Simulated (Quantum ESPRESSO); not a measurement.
# ZrFe2: orders under uniaxial strain

Wanted: the trend of the moments of ZrFe2 with uniaxial strain.

Calculated with Quantum ESPRESSO 7.5; PBE; plane waves with GBRV 1.5 PBE potentials, no spin-orbit coupling.

Report form: the programs' logs are mostly left out.

**1. Starting point**

It takes space group Fd-3m (No. 227, cubic). Conventional cell: a = 7.087 Å, b = 7.087 Å, c = 7.087 Å, α = 90.00°, β = 90.00°, γ = 90.00°. Nearest to Zr lie 12 Fe at 2.94 Å and 4 Zr at 3.07 Å. Nearest to Fe lie 6 Fe at 2.51 Å and 6 Zr at 2.94 Å. Farther neighbours are not listed.

Structure file:

```cif
data_structure
_symmetry_space_group_name_H-M 'Fd-3m:1'
_symmetry_Int_Tables_number 227
_cell_length_a 7.0870
_cell_length_b 7.0870
_cell_length_c 7.0870
_cell_angle_alpha 90.000
_cell_angle_beta 90.000
_cell_angle_gamma 90.000
_cell_volume 355.95
loop_
_atom_site_label
_atom_site_type_symbol
_atom_site_symmetry_multiplicity
_atom_site_Wyckoff_symbol
_atom_site_fract_x
_atom_site_fract_y
_atom_site_fract_z
_atom_site_occupancy
Zr1 Zr 8 b 0.00000 0.00000 0.50000 1
Fe1 Fe 16 c 0.12500 0.12500 0.12500 1
```

The cell comes from the Crystallography Open Database.

The settings of this session are cheaper than careful work needs (see the inputs), so it shows what such settings give, not the properties of the crystal.

**2. Factor along z 0.94, ferro ++++**

Lengths along Cartesian z scale by the factor. Atoms keep their fractional places. Seeded atoms are those given a starting moment.

pw.in reads:

```
&CONTROL
  calculation = 'scf'
  prefix = 'pwscf'
  outdir = './tmp'
  pseudo_dir = './pseudo'
  disk_io = 'nowf'
  tprnfor = .true.
  tstress = .true.
/
&SYSTEM
  ibrav = 0
  celldm(1) = 8
  nat = 6
  ntyp = 2
  ecutwfc = 40
  ecutrho = 400
  nbnd = 62
  occupations = 'smearing'
  smearing = 'fd'
  degauss = 0.00734986
  nspin = 2
  starting_magnetization(1) = 0
  starting_magnetization(2) = 0.175
/
&ELECTRONS
  conv_thr = 1.2d-08
  electron_maxstep = 150
  mixing_beta = 0.3
/
ATOMIC_SPECIES
Zr     91.2240 zr_pbe_v1.uspp.F.UPF
Fe     55.8450 fe_pbe_v1.5.uspp.F.UPF
CELL_PARAMETERS alat
   0.0000000000000    0.8370305653264    0.7868087314068
   0.8370305653264    0.0000000000000    0.7868087314068
   0.8370305653264    0.8370305653264    0.0000000000000
ATOMIC_POSITIONS crystal
Zr      0.0000000000    0.0000000000    0.0000000000
Zr      0.2500000000    0.2500000000    0.2500000000
Fe      0.6250000000    0.6250000000    0.6250000000
Fe      0.1250000000    0.6250000000    0.6250000000
Fe      0.6250000000    0.6250000000    0.1250000000
Fe      0.6250000000    0.1250000000    0.6250000000
K_POINTS automatic
4 4 4 0 0 0
```

Command:

```
> OMP_NUM_THREADS=1 mpirun -n 2 pw.x -nk 2 -in pw.in > pw.out
```

It took 67 s on 2 MPI ranks of Arm Neoverse V2, shared host; peak memory 0.48 GiB; 2.2 min of CPU time.

Spin moment in the atom's sphere by atom:

```
atom  spin moment in the atom's sphere (μB)
 Zr1                                  -0.36
 Zr2                                  -0.36
 Fe3                                   1.78
 Fe4                                   1.78
 Fe5                                   1.78
 Fe6                                   1.78
```

This step gave:

```yaml
smearing_term_ts: 0.1763 eV
pressure: 6.329 GPa
magnetization: 5.758 μB
absolute_magnetization: 8.593 μB
final_state: ferrimagnetic
```

**3. Factor along z 0.94, antiferro ++--**

pw.in: that of step 2 with these lines changed.

```diff
@@ -13,6 +13,6 @@
   nat = 6
-  ntyp = 2
+  ntyp = 3
   ecutwfc = 40
   ecutrho = 400
-  nbnd = 62
+  nbnd = 56
   occupations = 'smearing'
@@ -23,2 +23,3 @@
   starting_magnetization(2) = 0.175
+  starting_magnetization(3) = -0.175
 /
@@ -31,3 +32,4 @@
 Zr     91.2240 zr_pbe_v1.uspp.F.UPF
-Fe     55.8450 fe_pbe_v1.5.uspp.F.UPF
+Fe1    55.8450 fe_pbe_v1.5.uspp.F.UPF
+Fe2    55.8450 fe_pbe_v1.5.uspp.F.UPF
 CELL_PARAMETERS alat
@@ -39,6 +41,6 @@
 Zr      0.2500000000    0.2500000000    0.2500000000
-Fe      0.6250000000    0.6250000000    0.6250000000
-Fe      0.1250000000    0.6250000000    0.6250000000
-Fe      0.6250000000    0.6250000000    0.1250000000
-Fe      0.6250000000    0.1250000000    0.6250000000
+Fe1     0.6250000000    0.6250000000    0.6250000000
+Fe1     0.1250000000    0.6250000000    0.6250000000
+Fe2     0.6250000000    0.6250000000    0.1250000000
+Fe2     0.6250000000    0.1250000000    0.6250000000
 K_POINTS automatic
```

Elapsed: 2.4 min, on 2 MPI ranks; peak memory 0.53 GiB.

Spin moment in the atom's sphere by atom:

```csv
atom,spin moment in the atom's sphere (μB)
Zr1,0.00
Zr2,0.00
Fe3,1.05
Fe4,1.05
Fe5,-1.06
Fe6,-1.06
```

Read from the output:

```
smearing term TS       : 0.2723 eV
pressure               : 0.9797 GPa
magnetization          : -0.008 μB
absolute magnetization : 4.567 μB
final state            : antiferromagnetic
```

**4. Factor along z 0.94, no spin polarisation**

pw.in reads:

```
&CONTROL
  calculation = 'scf'
  prefix = 'pwscf'
  outdir = './tmp'
  pseudo_dir = './pseudo'
  disk_io = 'nowf'
  tprnfor = .true.
  tstress = .true.
/
&SYSTEM
  ibrav = 0
  celldm(1) = 8
  nat = 6
  ntyp = 2
  ecutwfc = 40
  ecutrho = 400
  nbnd = 56
  occupations = 'smearing'
  smearing = 'fd'
  degauss = 0.00734986
/
&ELECTRONS
  conv_thr = 1.2d-08
  electron_maxstep = 150
  mixing_beta = 0.3
/
ATOMIC_SPECIES
Zr     91.2240 zr_pbe_v1.uspp.F.UPF
Fe     55.8450 fe_pbe_v1.5.uspp.F.UPF
CELL_PARAMETERS alat
   0.0000000000000    0.8370305653264    0.7868087314068
   0.8370305653264    0.0000000000000    0.7868087314068
   0.8370305653264    0.8370305653264    0.0000000000000
ATOMIC_POSITIONS crystal
Zr      0.0000000000    0.0000000000    0.0000000000
Zr      0.2500000000    0.2500000000    0.2500000000
Fe      0.6250000000    0.6250000000    0.6250000000
Fe      0.1250000000    0.6250000000    0.6250000000
Fe      0.6250000000    0.6250000000    0.1250000000
Fe      0.6250000000    0.1250000000    0.6250000000
K_POINTS automatic
4 4 4 0 0 0
```

Run time: 33 s. Hardware: 2 MPI ranks; peak memory 0.41 GiB.

Read from the output:

```
smearing term TS : 0.3356 eV
pressure         : -1.943 GPa
final state      : non-magnetic (no spin polarisation)
```

**5. Factor along z 1.06, ferro ++++**

pw.in: that of step 4 with these lines changed.

```diff
@@ -16,3 +16,3 @@
   ecutrho = 400
-  nbnd = 56
+  nbnd = 62
   occupations = 'smearing'
@@ -20,2 +20,5 @@
   degauss = 0.00734986
+  nspin = 2
+  starting_magnetization(1) = 0
+  starting_magnetization(2) = 0.175
 /
@@ -30,4 +33,4 @@
 CELL_PARAMETERS alat
-   0.0000000000000    0.8370305653264    0.7868087314068
-   0.8370305653264    0.0000000000000    0.7868087314068
+   0.0000000000000    0.8370305653264    0.8872523992460
+   0.8370305653264    0.0000000000000    0.8872523992460
    0.8370305653264    0.8370305653264    0.0000000000000
```

It took 68 s on 2 MPI ranks; peak memory 0.54 GiB.

Numbers from this step:

```
smearing term TS       : 0.1586 eV
pressure               : -9.654 GPa
magnetization          : 6.677 μB
absolute magnetization : 10.80 μB
final state            : ferrimagnetic
largest moment         : 2.170 μB
```

**6. Trends**

The runs not shown differ from these in the moved quantity alone.

Ferrimagnetic means that a moment over 0.15 μB on a transition or rare-earth metal, induced ones included, opposes the net moment. States, by row:

```csv
c axis,ferro ++++,antiferro ++--,no spin polarisation
0.94,ferrimagnetic,antiferromagnetic,non-magnetic
0.97,ferrimagnetic,antiferromagnetic,non-magnetic
1,ferrimagnetic,antiferromagnetic,non-magnetic
1.03,ferrimagnetic,antiferromagnetic,non-magnetic
1.06,ferrimagnetic,antiferromagnetic,non-magnetic
```

The largest site moment by c axis:

```csv
c axis (factor),ferro ++++ (μB),antiferro ++-- (μB)
0.9400,1.78,1.06
0.9700,1.89,1.18
1.0000,2.02,1.31
1.0300,2.11,1.42
1.0600,2.17,1.53
```

Energy less that of the parallel start against c axis; values in meV a seeded atom:

| c axis (factor) | antiferro ++-- | no spin polarisation |
| --- | --- | --- |
| 0.9400 | 119 | 152 |
| 0.9700 | 145 | 188 |
| 1.0000 | 171 | 227 |
| 1.0300 | 196 | 265 |
| 1.0600 | 216 | 301 |

Table of energy over the lowest by c axis; values in meV an atom:

```csv
c axis (factor),ferro ++++,antiferro ++--,no spin polarisation
0.9400,19.8,99.1,121
0.9700,0.713,97.5,126
1.0000,0,114,151
1.0300,15.9,146,193
1.0600,46.9,191,248
```

**7. Results**

```
moment, parallel start       : 1.78 to 2.17 μB
states met from these starts : antiferromagnetic and ferrimagnetic
```

What this shows: The moment of the parallel start goes from 1.78 μB at 0.94 to 2.17 μB at 1.06. The net moment of the cell goes from 5.76 to 6.68 μB. The radius of the spheres follows the nearest distance, so part of the change of the site moments is the spheres'. The largest moment of the start antiferro ++-- lies between 1.06 and 1.53 μB. The start antiferro ++-- lies over the parallel one at every finished point, by 119 to 216 meV a seeded atom. Energies are free energies at an electronic temperature of 1160 K, which lowers moments and differences where the moments are itinerant.

[Logs and program files are shortened in this print: banners, set-up blocks, solver, clock and traceback lines can be left out without a mark of their own.]

[Logs are printed without paths, hosts, clocks, repeated set-up lines and the standing remarks that a program may print on its own settings, such as how far it seeks lower states.]

[Hosts, paths, dates, database ids (printed as entryN), source tags and the programs' standing remarks are cut or masked in the printed files.]

[Where a cell is said to come from a database of computed structures, the database is the Materials Project.]
